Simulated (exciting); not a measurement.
# LaF3: the F K edge from the Bethe–Salpeter equation

Wanted: the near-edge spectrum and the bound core excitons at the F K edge of LaF3.

Calculated with exciting sodium; X-ray absorption, core-level Bethe-Salpeter equation, exchange and statically screened direct term, Tamm-Dancoff, all-electron LAPW+lo LDA.

## Step 1: The structure

It takes space group Pmmn (No. 59, orthorhombic). Conventional cell: a = 4.199 Å, b = 5.332 Å, c = 4.664 Å, α = 90.00°, β = 90.00°, γ = 90.00°. Nearest to La lie 12 F at 2.47 to 2.90 Å. Nearest to F lie 2 F at 2.45 Å and 4 La at 2.62 to 2.72 Å. Nearest to F lie 1 F at 2.45 Å and 4 La at 2.47 to 2.90 Å. Farther neighbours and most contacts between anions are not listed.

Structure file:

```xyz
8
Lattice="4.1987 0.0000 0.0000 0.0000 5.3325 0.0000 0.0000 0.0000 4.6639" Properties=species:S:1:pos:R:3 pbc="T T T"
La    0.0000    2.6662    1.2851
La    2.0993    0.0000    3.3788
F     2.0993    2.6662    2.8550
F     0.0000    0.0000    1.8090
F     2.0993    4.0072    0.8007
F     2.0993    1.3253    0.8007
F     0.0000    3.9915    3.8633
F     0.0000    1.3410    3.8633
```

Differences between curves are given as r.m.s. difference over r.m.s. height.

## Step 2: Ground state

The species files are the program's own, with muffin-tin radii set in the input.

Input file input.xml:

```
<input>
  <title>LaF3</title>
  <structure speciespath="." autormt="false" epslat="1.0e-5">
    <crystal>
      <basevect>7.9343647321 0.0000000000 0.0000000000</basevect>
      <basevect>0.0000000000 10.0769551091 0.0000000000</basevect>
      <basevect>0.0000000000 0.0000000000 8.8135541423</basevect>
    </crystal>
    <species speciesfile="La.xml" rmt="2.464">
      <atom coord="0.0000000000 0.5000000000 0.2755390000"/>
      <atom coord="0.5000000000 0.0000000000 0.7244610000"/>
    </species>
    <species speciesfile="F.xml" rmt="2.066">
      <atom coord="0.5000000000 0.5000000000 0.6121340000"/>
      <atom coord="0.0000000000 0.0000000000 0.3878660000"/>
      <atom coord="0.5000000000 0.7514700000 0.1716690000"/>
      <atom coord="0.5000000000 0.2485300000 0.1716690000"/>
      <atom coord="0.0000000000 0.7485300000 0.8283310000"/>
      <atom coord="0.0000000000 0.2514700000 0.8283310000"/>
    </species>
  </structure>
  <groundstate do="fromscratch" xctype="LDA_PW" ngridk="4 3 3" rgkmax="6.5" gmaxvr="14" nempty="8" swidth="0.001" maxscl="100" epsengy="1e-5"/>
</input>
```

Launch:

```console
$ OMP_NUM_THREADS=1 mpirun -n 2 exciting
```

Log:

```text
EXCITING SODIUM started
********************************************************************************
* Ground-state run starting from atomic densities                              *
********************************************************************************
+ Starting initialization                                                      +
 Lattice vectors (cartesian) :
      7.9343647321      0.0000000000      0.0000000000
      0.0000000000     10.0769551091      0.0000000000
      0.0000000000      0.0000000000      8.8135541423
 Reciprocal lattice vectors (cartesian) :
      0.7918951951      0.0000000000      0.0000000000
      0.0000000000      0.6235202240      0.0000000000
      0.0000000000      0.0000000000      0.7129002904
 Unit cell volume                           :     704.6809986853
 Brillouin zone volume                      :       0.3520035504
 Species :    1 (La)
     parameters loaded from                 :    La.xml
     name                                   :    lanthanum
     nuclear charge                         :     -57.00000000
     electronic charge                      :      57.00000000
     atomic mass                            :  253209.23640000
     muffin-tin radius                      :       2.46400000
     # of radial points in muffin-tin       :     600
     atomic positions (lattice) :
       1 :   0.00000000  0.00000000  0.00000000
       2 :   0.50000000  0.50000000  0.44892200
 Species :    2 (F)
     parameters loaded from                 :    F.xml
     name                                   :    fluorine
     nuclear charge                         :      -9.00000000
     electronic charge                      :       9.00000000
     atomic mass                            :   34631.97043000
     muffin-tin radius                      :       2.06600000
     # of radial points in muffin-tin       :     250
     atomic positions (lattice) :
       1 :   0.50000000  0.00000000  0.33659500
       2 :   0.00000000  0.50000000  0.11232700
       3 :   0.50000000  0.25147000  0.89613000
       4 :   0.50000000  0.74853000  0.89613000
       5 :   0.00000000  0.24853000  0.55279200
       6 :   0.00000000  0.75147000  0.55279200
 Total number of atoms per unit cell        :       8
 Spin treatment                             :    spin-unpolarised
 Number of Bravais lattice symmetries       :       8
 Number of crystal symmetries               :       8
 k-point grid                               :       4    3    3
 Total number of k-points                   :      12
 k-point set is reduced with crystal symmetries
 R^MT_min * |G+k|_max (rgkmax)              :       6.50000000
 Species with R^MT_min                      :       2 (F)
 Maximum |G+k| for APW functions            :       3.14617619
 Maximum |G| for potential and density      :      14.00000000
 G-vector grid sizes                        :      36    45    40
 Total number of G-vectors                  :   32701
 Maximum angular momentum used for
     APW functions                          :       8
     computing H and O matrix elements      :       8
     potential and density                  :       8
     inner part of muffin-tin               :       2
 Total nuclear charge                       :    -168.00000000
 Total electronic charge                    :     168.00000000
 Total core charge                          :     104.00000000
 Total valence charge                       :      64.00000000
 Number of empty states                     :       8
 Total number of valence states             :      41
 Maximum Hamiltonian size                   :     438
 Maximum number of plane-waves              :     382
 Total number of local-orbitals             :      56
 Exchange-correlation type                  :       3
     Perdew-Wang, Phys. Rev. B 45, 13244 (1992)
 Smearing scheme                            :    Gaussian
 Smearing width                             :       0.00100000
 Using multisecant Broyden potential mixing
+ Ending initialization                                                        +
********************************************************************************
* Groundstate module started                                                   *
********************************************************************************
 Output level for this task is set to normal
+ Self-consistent loop started                                                 +
 Density and potential initialised from atomic data
+ SCF iteration number :    1                                                  +
 Total energy                               :    -17576.36782279
 _______________________________________________________________
 Fermi energy                               :         0.17547122
 Kinetic energy                             :     18771.62972907
 Coulomb energy                             :    -35892.49094590
 Exchange energy                            :      -440.49304527
 Correlation energy                         :       -15.01356070
 DOS at Fermi energy (states/Ha/cell)       :         0.00000000
 Electron charges :
     core                                   :       104.00000000
     core leakage                           :         0.00272169
     valence                                :        64.00000000
     interstitial                           :         5.36412467
     charge in muffin-tin spheres :
                  atom     1    La          :        53.37615731
                  atom     2    La          :        53.37615731
                  atom     3     F          :         9.29579364
                  atom     4     F          :         9.29579364
                  atom     5     F          :         9.32299336
                  atom     6     F          :         9.32299336
                  atom     7     F          :         9.32299336
                  atom     8     F          :         9.32299336
     total charge in muffin-tins            :       162.63587533
     total charge                           :       168.00000000
 Estimated fundamental gap                  :         0.31094139
        valence-band maximum at    1      0.0000  0.0000  0.0000
     conduction-band minimum at    1      0.0000  0.0000  0.0000
[... further iterations ...]
| Convergence targets achieved. Performing final SCF iteration                 +
 Total energy                               :    -17579.38171529
 _______________________________________________________________
 Fermi energy                               :         0.19275554
 Kinetic energy                             :     18763.41892973
 Coulomb energy                             :    -35888.32048064
 Exchange energy                            :      -439.50554120
 Correlation energy                         :       -14.97462318
 DOS at Fermi energy (states/Ha/cell)       :         0.00000000
 Electron charges :
     core                                   :       104.00000000
     core leakage                           :         0.00268261
     valence                                :        64.00000000
     interstitial                           :         6.05039944
     charge in muffin-tin spheres :
                  atom     1    La          :        53.60482658
                  atom     2    La          :        53.60482658
                  atom     3     F          :         9.10330894
                  atom     4     F          :         9.10330894
                  atom     5     F          :         9.13333238
                  atom     6     F          :         9.13333238
                  atom     7     F          :         9.13333238
                  atom     8     F          :         9.13333238
     total charge in muffin-tins            :       161.94960056
     total charge                           :       168.00000000
 Estimated fundamental gap                  :         0.19938553
        valence-band maximum at    1      0.0000  0.0000  0.0000
     conduction-band minimum at    1      0.0000  0.0000  0.0000
+ Self-consistent loop stopped                                                 +
 STATE.OUT is written
********************************************************************************
* Groundstate module stopped                                                   *
********************************************************************************
 Total time spent (seconds)                 :        75.54
| EXCITING SODIUM stopped                                                      =
```

Wall time 76 s (2 MPI ranks of Arm Neoverse V1, shared host).

The mesh shows a gap of 5.43 eV. Core levels (Dirac, from the valence top):

| atom | level | energy (eV) |
| --- | --- | --- |
| F | 1s1/2 | -646.9 |

## Step 3: A richer basis for the empty states

Each species file gets more local orbitals, built from u and its energy derivative at 0.15 Ha and u at 0.9 Ha.

input.xml is that of step 2.

Input file SPECIES.xml, added lines:

```
<lo l="L">  <!-- L = 0, 1, 2, and 3 from Cs on -->
  <wf matchingOrder="0" trialEnergy="0.1500" searchE="false"/>
  <wf matchingOrder="1" trialEnergy="0.1500" searchE="false"/>
  <wf matchingOrder="0" trialEnergy="0.9000" searchE="false"/>
</lo>
```

Launch:

```console
$ OMP_NUM_THREADS=1 mpirun -n 2 exciting
```

Log:

```text
EXCITING SODIUM started
********************************************************************************
* Ground-state run starting from atomic densities                              *
********************************************************************************
+ Starting initialization                                                      +
[... lattice and species ...]
 Spin treatment                             :    spin-unpolarised
 Number of Bravais lattice symmetries       :       8
[...]
valence-band maximum at    1      0.0000  0.0000  0.0000
     conduction-band minimum at    1      0.0000  0.0000  0.0000
+ Self-consistent loop stopped                                                 +
 STATE.OUT is written
********************************************************************************
* Groundstate module stopped                                                   *
********************************************************************************
 Total time spent (seconds)                 :        73.60
| EXCITING SODIUM stopped                                                      =
[key lines of the parts left out:]
Total energy                               :    -17579.38708863
Fermi energy                               :         0.19215693
```

It took 75 s on 2 MPI ranks.

Against the first ground state the total energy moves by -18 meV an atom and the gap by -0.07 eV.

[end of part 1 of 2]

[Banner, clock and machine lines of the logs are left out without a mark of their own.]

[Logs are printed without paths, hosts, clocks, repeated set-up lines and the standing remarks that a program may print on its own settings, such as how far it seeks lower states.]

[Hosts, paths, dates, database ids (printed as entryN), source tags and the programs' standing remarks are cut or masked in the printed files.]
